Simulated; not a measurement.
# Angle-resolved view of the (211) face of fcc Sr (16-atom slab)

How far below the vacuum do the levels of the (211) face of fcc Sr (16-atom slab) lie, and where along the normal do they sit?

Method: DFT, PBEsol, plane-wave PAW, default files, scalar-relativistic.

## (1) The structure

It takes space group Fm-3m (No. 225, cubic). Conventional cell: a = 6.085 Å, b = 6.085 Å, c = 6.085 Å, α = 90.00°, β = 90.00°, γ = 90.00°. Nearest to Sr lie 12 Sr at 4.30 Å.

As a file:

```cif
data_structure
_symmetry_space_group_name_H-M 'Fm-3m'
_symmetry_Int_Tables_number 225
_cell_length_a 6.0847
_cell_length_b 6.0847
_cell_length_c 6.0847
_cell_angle_alpha 90.000
_cell_angle_beta 90.000
_cell_angle_gamma 90.000
_cell_volume 225.28
loop_
_atom_site_label
_atom_site_type_symbol
_atom_site_symmetry_multiplicity
_atom_site_Wyckoff_symbol
_atom_site_fract_x
_atom_site_fract_y
_atom_site_fract_z
_atom_site_occupancy
Sr1 Sr 4 a 0.00000 0.00000 0.00000 1
```

## (2) The crystal that the slab is cut from

The crystal itself, as given and without relaxation, is the reference for what the surface changes.

The input, input.yaml:

```yaml
crystal:
  lattice:
    - [0.0, 3.04235, 3.04235]
    - [3.04235, 0.0, 3.04235]
    - [3.04235, 3.04235, 0.0]
  atoms:
    - { symbol: Sr, position: [0.0, 0.0, 0.0] }
kpoints:
  mp_grid: { grid: [6, 6, 6] }
scf:
  occupations: { method: fermi_dirac, width: 0.05 }
  n_extra_bands: 4
hamiltonian:
  xc: pbesol
  pseudopotentials: { kind: paw }
output:
  forces: true
  stress: true
```

The run is started by

```console
$ dft run input.yaml --threads 4 --pin off --max-ram 12288MiB --backend cpu --events-out ev --progress --plain --runs-dir out
```

Numbers of over 12 decimals in the logs are rounded to 6 here.

The log of the run:

```text
scf.n_extra_bands = 4 over 5 filled bands (N_el = 10.0): the run solves 9 bands
Engine: dft, aarch64-unknown-linux-gnu
Pseudopotentials: kind: paw
Pseudopotential: Sr, paw, valence charge 10, recommended cutoff 420 eV (normal), Sr.paw
Functional definition: PBEsol
  exchange = pbesol_x
  correlation = pbesol_c
Crystal: 1 atoms, lattice volume = 56.319 Å³
Basis set: ecut = 420 eV, 1067 PW (Γ), exchange–correlation on 60×60×60 points (8 copies of the dense FFT grid, shifted against one another)
Bands: 9, of which v1, the nominal top of the filled ones, is band 5 counted from 1 (4 counted from 0)
Symmetry: 48 space group operations
Space group: Fm-3m (ITA 225), of the structure as read, at distance tolerance 3.8e-5 Å
k-points: 16 of 216
Non-local potential: Sr, projectors of the file, l = 0: 3, l = 1: 2, l = 2: 2
PAW form: soft (Blöchl's): semilocal exchange-correlation on the pseudo side does not see the compensation charge
PAW frozen core: Sr, regenerated for the run's functional, and the local potential with it (the file was generated under x = pbe(κ = 0.804, μ = 0.219515), c = pbe(β = 0.066725))
PAW one-centre angular grid: Sr, 110 points (default); XC on 64 Gauss nodes
Initial density: superposition of atomic densities (neutral atoms: chi_scale 0, normalization atom), corrected by the library's trained network
Initial wavefunctions: pseudopotential atomic-orbital guess
Functional: x = pbesol(κ = 0.804, μ = 0.123457), c = pbesol(β = 0.046)
SCF iter   1: F=—  HF=-3492.185073 eV  |F-HF|=—  |Δ(HF+E_count)|=         —  Δρ=1.09e-3  dr2=2.86e-4  ethr=1.77e-3  ⟨swp⟩=6.6  Hψ=1247  notcnv=0
preconditioner: auto → none  [metal: Δε(μ)=0.053 eV  Ē_g=3.441 eV  σ=0.050 eV  W_gap=0.26  n_scr=8 (ndim 8)  ℏωp=7.0 eV  f_vac=0.000  D(μ)=2.53/eV (n_scr^D=14)  sad-step TF]
SCF iter   2: F=—  HF=-3492.185708 eV  |F-HF|=—  |Δ(HF+E_count)|=   6.35e-4  Δρ=4.50e-4  dr2=5.65e-5  ethr=2.86e-6  ⟨swp⟩=3.7  Hψ=421  notcnv=0
SCF iter   3: F=—  HF=-3492.185732 eV  |F-HF|=—  |Δ(HF+E_count)|=   2.37e-5  Δρ=1.10e-4  dr2=4.39e-6  ethr=5.65e-7  ⟨swp⟩=2.0  Hψ=199  notcnv=0
SCF iter   4: F=—  HF=-3492.185731 eV  |F-HF|=—  |Δ(HF+E_count)|=   1.21e-6  Δρ=3.97e-5  dr2=5.57e-7  ethr=4.39e-8  ⟨swp⟩=2.1  Hψ=198  notcnv=0
iter 5 did not close the SCF: its close was put off for the readings that it lacked (scf_convergence_deferred on its scf_iter line)
SCF iter   5: F=-3492.185730 eV  HF=-3492.185730 eV  |F-HF|=2.41e-9  |Δ(HF+E_count)|=   1.41e-7  Δρ=4.08e-6  dr2=5.69e-9  ethr=5.57e-9  ⟨swp⟩=2.9  Hψ=232  notcnv=0
SCF iter   6: F=-3492.185730 eV  HF=-3492.185730 eV  |F-HF|=5.45e-10  |Δ(HF+E_count)|=   1.15e-9  Δρ=1.79e-6  dr2=1.01e-9  ethr=5.69e-11  ⟨swp⟩=2.4  Hψ=453  notcnv=0
SCF 1 converged in 6 iterations: F = -3492.185730 eV  dr2 = 1.01e-9
  greatest PAW one-centre occupation: 0.988 electrons in one spin orbital (limit 2), on the Sr atom at site 0 (counted from 0), in its partial waves of l = 0
SCF converged after 6 iterations
Free energy (F): -3492.185730 eV
Harris-Foulkes:  -3492.185730 eV  (|F-HF|=5.45e-10)
Internal energy: -3492.166580 eV  (E = F + TS)
E sigma→0 (E₀):  -3492.176155 eV
Entropy (-TS):   -0.019150 eV (-19.150 meV/atom)
Fermi energy:    4.815613 eV
--- Per-component energies (eV) ---
  E_band       = -138.565428
  E_kinetic    = 241.134303
  E_local      = -778.773673  (includes V_loc(G=0)·N_el)
  E_nonlocal   = 204.243404
  E_hartree    = 197.432051
  E_xc         = -169.259980
  E_vxc        = -158.314341  (∫ρ·V_xc dr)
  E_paw        = -2644.565581  (= ΣΔE_a)
  E_vpaw       = -41.718552  (= ΣTr[D̂ρ^β])
  E_aug_tail   = -0.000001  (compensation charges beyond the density's cutoff)
  E_ewald      = -542.511450
  E_core_change = 0.134347  (= ΣΔE_core)
  E_smearing   = -0.019150  (= −TS)
  E_closure    = 0.000000  (closes the sum)
  Σ components = -3492.185730   (vs F -3492.185730, Δ=0.00e0)
--- Forces (eV/Å), atoms counted from 1 ---
  atom   1  Sr     0.00000000     0.00000000     0.00000000
  max |Σ_I F_I| component: 6.57e-32 eV/Å
--- Stress (GPa, compression-positive) ---
       -0.857024       0.000000       0.000000
        0.000000      -0.857024      -0.000000
       -0.000000      -0.000000      -0.857024
  P = ⅓ Tr σ = -0.8570 GPa (-8.570 kbar)
```

It took 0.75 s on 4 threads of Arm Neoverse V2, shared host; peak memory 0.27 GiB.

Numbers from this step:

| Item | Value |
| --- | --- |
| free energy | -3492.1857 eV |
| energy at zero smearing | -3492.1762 eV |
| smearing term TS | 0.01915 eV |
| Fermi energy | 4.816 eV |
| gap by band count | 0.05401 eV |
| symmetry operations | 48 |
| pressure | -0.8570 GPa |

The run ends at a pressure of -0.86 GPa.

## (3) Bands by layer

System of this step: Sr. The cell holds 16 atoms: 16 Sr. Cell: a = 4.303 Å, b = 13.606 Å, c = 31.631 Å, α = 90.0°, β = 90.0°, γ = 129.2°. It derives from Sr. How the cell was made: stoichiometric; both faces alike. Regions: L1, 1 atom (1 Sr); L2, 1 atom (1 Sr); L3, 1 atom (1 Sr); mid, 2 atoms (2 Sr); rest, 11 atoms (11 Sr). Vacuum lies along c.

The main run: bands along the zone's path, each state's share in the top and middle regions, the DOS and the planar potential.

The input, input.yaml:

```yaml
crystal:
  lattice:
    - [4.3025326315, 0.0, 0.0]
    - [-8.605065263, 10.5390095488, 0.0]
    - [0.0, 0.0, 31.6305127974]
  atoms:
    - { symbol: Sr, position: [0.0355910291, 0.0177955146, 0.7807588992] }
    - { symbol: Sr, position: [0.878536709, 0.6892683545, 0.7453122565] }
    - { symbol: Sr, position: [0.7012383309, 0.3506191654, 0.7096650903] }
    - { symbol: Sr, position: [0.5370936279, 0.018546814, 0.6710720769] }
    - { symbol: Sr, position: [0.3703159267, 0.6851579633, 0.6339106934] }
    - { symbol: Sr, position: [0.2083333337, 0.3541666668, 0.598167408] }
    - { symbol: Sr, position: [0.0416666667, 0.0208333333, 0.558900445] }
    - { symbol: Sr, position: [0.8749999997, 0.6874999998, 0.519633482] }
    - { symbol: Sr, position: [0.7083333337, 0.3541666668, 0.480366518] }
    - { symbol: Sr, position: [0.5416666667, 0.0208333333, 0.441099555] }
    - { symbol: Sr, position: [0.3749999997, 0.6874999998, 0.401832592] }
    - { symbol: Sr, position: [0.2130174067, 0.3565087033, 0.3660893066] }
    - { symbol: Sr, position: [0.0462397054, 0.0231198527, 0.3289279231] }
    - { symbol: Sr, position: [0.8820950024, 0.6910475012, 0.2903349097] }
    - { symbol: Sr, position: [0.7047966244, 0.3523983122, 0.2546877435] }
    - { symbol: Sr, position: [0.5477423042, 0.0238711521, 0.2192411008] }
kpoints:
  mp_grid: { grid: [12, 12, 1] }
scf:
  occupations: { method: fermi_dirac, width: 0.05 }
  n_extra_bands: 47
hamiltonian:
  xc: pbesol
  pseudopotentials: { kind: paw }
output:
  forces: true
  write_potential: true
  volumetric_format: []
  efg: { contact_densities: true }
  dos:
    projected: true
    de: 0.05
    e_range: [-30, 12]
    method: { smearing: { sigma: 0.15, scheme: gaussian } }
  eigenstates:
    kpoints:
      - [0.5, 0.0, 0.0]
      - [0.45, 0.0, 0.0]
      - [0.4, 0.0, 0.0]
      - [0.35, 0.0, 0.0]
      - [0.3, 0.0, 0.0]
      - [0.25, 0.0, 0.0]
      # [... 27 more points ...]
      - [0.375, -0.375, 0.0]
      - [0.4375, -0.4375, 0.0]
    e_range: [-8.0, 4.0]
    unfold:
      supercell_matrix: [[1, 0, 0], [0, 1, 0], [0, 0, 1]]
      layers:
        axis: 3
        edges: [0.092781, 0.309631, 0.409609, 0.590391, 0.690368, 0.907217]
```

The log of the run:

```text
[...]
Sr: output.efg is read without spin–orbit coupling, which moves field gradients at and beside such atoms by some per cent and up to a factor of two; PAW files take it under magnetization.noncollinear and magnetization.spin_orbit
[...]
Crystal: 16 atoms, lattice volume = 1434.268 Å³
Basis set: ecut = 420 eV, 27945 PW (Γ), exchange–correlation on 60×192×432 points (8 copies of the dense FFT grid, shifted against one another)
Bands: 127, of which v1, the nominal top of the filled ones, is band 80 counted from 1 (79 counted from 0)
Symmetry: 4 space group operations
[...]
k-points: 49 of 144
[...]
SCF iter   1: F=—  HF=-55873.189894 eV  |F-HF|=—  |Δ(HF+E_count)|=         —  Δρ=2.97e-3  dr2=9.36e0  ethr=1.77e-3  ⟨swp⟩=12.1  Hψ=41466  notcnv=0  defer=386
[...]
SCF iter   8: F=-55872.975535 eV  HF=-55872.975535 eV  |F-HF|=4.98e-8  |Δ(HF+E_count)|=   8.30e-8  Δρ=1.21e-6  dr2=7.79e-8  ethr=6.25e-11  ⟨swp⟩=24.3  Hψ=68181  notcnv=0
SCF 1 converged in 8 iterations: F = -55872.975535 eV  dr2 = 7.79e-8
[...]
NSCF: frozen V_eff on 35 k-points
WARN: The output density's exchange-correlation potential varies sharply where the density is thin. Do not read a vacuum level from v_tot or v_xc, or from such a field of the output density. On a cell that repeats whose density bears no net charge and no dipole along the vacuum's axis use v_es (v_loc + v_h of the components); under efield.dipole_correction with no amplitude use v_es + v_field, which holds any externa [...]
SCF converged after 8 iterations
Free energy (F): -55872.975535 eV
[...]
Internal energy: -55872.808951 eV  (E = F + TS)
E sigma→0 (E₀):  -55872.892243 eV
Entropy (-TS):   -0.166584 eV (-10.411 meV/atom)
Fermi energy:    2.165710 eV
[...]
--- Forces (eV/Å), atoms counted from 1 ---
  atom   1  Sr     0.00000000    -0.00991795    -0.00318754
  atom   2  Sr     0.00000000    -0.00044103    -0.00572702
  atom   3  Sr     0.00000000    -0.00781500     0.01003657
  atom   4  Sr     0.00000000    -0.00423962     0.02007599
  atom   5  Sr     0.00000000     0.00354566     0.01015055
  atom   6  Sr     0.00000000    -0.00427896    -0.14604263
  atom   7  Sr     0.00000000     0.01954638    -0.10719297
  atom   8  Sr     0.00000000    -0.00186651    -0.06112955
  atom   9  Sr     0.00000000     0.00186651     0.06112955
  atom  10  Sr     0.00000000    -0.01954638     0.10719297
  atom  11  Sr     0.00000000     0.00427896     0.14604263
  atom  12  Sr     0.00000000    -0.00354566    -0.01015055
  atom  13  Sr     0.00000000     0.00423962    -0.02007599
  atom  14  Sr     0.00000000     0.00781500    -0.01003657
  atom  15  Sr     0.00000000     0.00044103     0.00572702
  atom  16  Sr     0.00000000     0.00991795     0.00318754
  max |Σ_I F_I| component: 4.55e-17 eV/Å
--- PAW observables at the nuclei: V_zz in 10²¹ V/m², potentials from the cell's mean, atoms counted from 1 ---
  atom   1  Sr V_zz =    +3.371468   η = 0.7702   by run symmetry: allowed
            electrostatic potential = -5499.808325 V   contact ρ = 400410.572572 e/Å³
  atom   2  Sr V_zz =    +4.092896   η = 0.0248   by run symmetry: allowed
            electrostatic potential = -5500.083575 V   contact ρ = 400407.901731 e/Å³
  atom   3  Sr V_zz =    +2.648627   η = 0.3481   by run symmetry: allowed
            electrostatic potential = -5500.213991 V   contact ρ = 400406.065350 e/Å³
  atom   4  Sr V_zz =    +1.856309   η = 0.0162   by run symmetry: allowed
            electrostatic potential = -5500.562687 V   contact ρ = 400405.055756 e/Å³
  atom   5  Sr V_zz =    +1.392649   η = 0.2323   by run symmetry: allowed
            electrostatic potential = -5500.485378 V   contact ρ = 400404.860272 e/Å³
  atom   6  Sr V_zz =    +0.825062   η = 0.4629   by run symmetry: allowed
            electrostatic potential = -5500.452123 V   contact ρ = 400404.817736 e/Å³
  atom   7  Sr V_zz =    +1.143854   η = 0.3857   by run symmetry: allowed
            electrostatic potential = -5500.393238 V   contact ρ = 400405.153803 e/Å³
  atom   8  Sr V_zz =    +0.699396   η = 0.5745   by run symmetry: allowed
            electrostatic potential = -5500.378279 V   contact ρ = 400404.776322 e/Å³
  atom   9  Sr V_zz =    +0.699396   η = 0.5745   by run symmetry: allowed
            electrostatic potential = -5500.378279 V   contact ρ = 400404.776322 e/Å³
  atom  10  Sr V_zz =    +1.143854   η = 0.3857   by run symmetry: allowed
            electrostatic potential = -5500.393238 V   contact ρ = 400405.153803 e/Å³
  atom  11  Sr V_zz =    +0.825062   η = 0.4629   by run symmetry: allowed
            electrostatic potential = -5500.452123 V   contact ρ = 400404.817736 e/Å³
  atom  12  Sr V_zz =    +1.392649   η = 0.2323   by run symmetry: allowed
            electrostatic potential = -5500.485378 V   contact ρ = 400404.860272 e/Å³
  atom  13  Sr V_zz =    +1.856309   η = 0.0162   by run symmetry: allowed
            electrostatic potential = -5500.562687 V   contact ρ = 400405.055756 e/Å³
  atom  14  Sr V_zz =    +2.648627   η = 0.3481   by run symmetry: allowed
            electrostatic potential = -5500.213991 V   contact ρ = 400406.065350 e/Å³
  atom  15  Sr V_zz =    +4.092896   η = 0.0248   by run symmetry: allowed
            electrostatic potential = -5500.083575 V   contact ρ = 400407.901731 e/Å³
  atom  16  Sr V_zz =    +3.371468   η = 0.7702   by run symmetry: allowed
            electrostatic potential = -5499.808325 V   contact ρ = 400410.572572 e/Å³
--- Band table (eV; the first three rows and the last of 49) ---
  k-point 0: bands = [... 76 lower, 1.2106, 1.2892, 1.4331, 1.4860, 2.2874, 2.3048, 2.4815, 2.4932, ... 43 higher]
  k-point 1: bands = [... 76 lower, 1.1651, 1.3343, 1.4304, 1.5568, 2.2861, 2.3048, 2.4754, 2.4924, ... 43 higher]
  k-point 2: bands = [... 76 lower, 1.1817, 1.3145, 1.5381, 1.6698, 2.2812, 2.3048, 2.4552, 2.4885, ... 43 higher]
  k-point 48: bands = [... 76 lower, 1.9255, 1.9255, 2.1862, 2.1862, 2.2913, 2.2913, 2.4386, 2.4386, ... 43 higher]
```

Wall time 5.1 min (4 threads); peak memory 7.7 GiB; 20 min of CPU time.

This step gave:

```yaml
free_energy: -55872.9755 eV
energy_at_zero_smearing: -55872.8922 eV
smearing_term_ts: 0.1666 eV
fermi_energy: 2.166 eV
symmetry_operations: 4
zero_of_energy: Fermi level
share_of_occupied_states_in_no_projected_shell: 0.0549 of the occupied states in the window
dos_at_the_fermi_level: 20.92 states/eV/cell
work_function_upper_face: 2.523 eV
work_function_lower_face: 2.523 eV
```

A(k,E), total over k along the path and E. Zero: Fermi level.

Ten even steps from '_' (0.0 eV⁻¹) to '@' (30.8 eV⁻¹), each cell a mean:
```
--====++++++**@@@@@@@@%%++++==------==++**##@@@@##==--==++++
----------====----------------------====++==----====--------
====----==============------------==++============++==------
++****##++++++==========++++**######++++======++++****##**++
######****++++++==++==++@@%%##********++==++++==++++**##%%@@
----======--........::------==----::------..........::====--
++==--::................::--==--::::::............::::::::::
::--........::::::::::::==--::--::::....::::::::::::....::==
............::....::............................::......::..
____............::......____..____............::........____
______..::..............________..__..........__......______
__________..______......____________......__________________
____________....__....____________________....__..__________
____________________________________________________________
____________________________________________________________
____________________________________________________________
____________________________________________________________
____________________________________________________________
____________________________________________________________
____________________________________________________________
____________________________________________________________
____________________________________________________________
```
Columns: k along the path (Å⁻¹) from 0 to 3.18 (not evenly spaced); rows upwards: E (eV) from -7.7 to 2.44.

A(k,E), top over k along the path and E. Zero: Fermi level.

Values in eV⁻¹, 12 rows by 16 columns, each cell a mean:
```
3.61 3.47 3.73 3.92 4.07 4.20 3.87 3.62 3.20 3.39 3.89 4.11 4.02 3.57 3.33 3.59
2.94 3.32 3.45 3.40 3.32 3.09 2.82 3.07 3.52 3.43 3.30 3.15 3.39 3.62 3.46 2.87
4.35 4.11 3.63 3.10 3.04 3.12 4.34 4.39 3.74 3.61 3.35 3.02 3.05 3.12 4.01 4.79
2.40 1.64 1.16 1.02 0.73 1.02 1.61 2.05 1.84 1.35 1.13 0.97 0.77 1.12 1.50 1.80
0.93 1.00 0.83 1.15 1.35 1.04 1.05 1.03 0.99 0.97 0.87 1.10 1.38 1.24 1.02 1.17
0.10 0.58 1.10 0.94 0.84 0.87 0.35 0.18 0.54 0.78 1.02 0.93 0.86 0.80 0.68 0.10
0.02 0.03 0.22 0.53 0.57 0.74 0.24 0.02 0.05 0.23 0.49 0.58 0.57 0.46 0.09 0.02
0.01 0.01 0.02 0.05 0.11 0.06 0.02 0.01 0.01 0.02 0.02 0.06 0.11 0.03 0.01 0.01
0.01 0.01 0.01 0.01 0.01 0.01 0.01 0.01 0.01 0.01 0.01 0.01 0.01 0.01 0.01 0.01
0.01 0.01 0.01 0.01 0.01 0.01 0.01 0.01 0.01 0.01 0.01 0.01 0.01 0.01 0.01 0.01
0.00 0.00 0.00 0.01 0.01 0.01 0.00 0.00 0.00 0.00 0.00 0.01 0.01 0.00 0.00 0.00
0.00 0.00 0.00 0.00 0.00 0.00 0.00 0.00 0.00 0.00 0.00 0.00 0.00 0.00 0.00 0.00
```
Columns: k along the path (Å⁻¹) from 0 to 3.18 (not evenly spaced); rows upwards: E (eV) from -7.7 to 2.44.

A(k,E), middle over k along the path and E. Zero: Fermi level.

Ten even steps from '_' (0.0 eV⁻¹) to '@' (8.1 eV⁻¹), each cell a mean:
```
..::--======++%%@@@@@@%%++--::..::::--++++##@@@@**--::--==++
..::::::::--==--::------::::::....::----====--::----::::::..
++==----++++==========--------====++++++========++++++----::
**####%%**++++++++==--==**####%%%%##**++======++++**##%%##**
######**====++====++====@@%%####****++====++======++**##%%@@
--====++==--........::========----::--==--..........::======
**==--::::::::..........::--==--::::::..........::::::::--::
::--......::::::::::::::++--::----::::..::::::::::::::..::++
::..........::....::......::..................::::::....::..
__..............::......____..................::......::..__
______..::::............______....__....................____
__________..______......__________....::....________________
____________....__......__________________..____..__________
____________________________________________________________
____________________________________________________________
____________________________________________________________
____________________________________________________________
____________________________________________________________
____________________________________________________________
____________________________________________________________
____________________________________________________________
____________________________________________________________
```
Columns: k along the path (Å⁻¹) from 0 to 3.18 (not evenly spaced); rows upwards: E (eV) from -7.7 to 2.44.

(Continued in part 2 of 2.)

[Logs are printed without paths, hosts, clocks, repeated set-up lines and the standing remarks that a program may print on its own settings, such as how far it seeks lower states.]

[Hosts, paths, dates, database ids (printed as entryN), source tags and the programs' standing remarks are cut or masked in the printed files.]

[Maps of the electrostatic potential energy from the program leave out the sawtooth potential of an applied field or a dipole correction, so their vacuum need not be flat; work functions include it.]
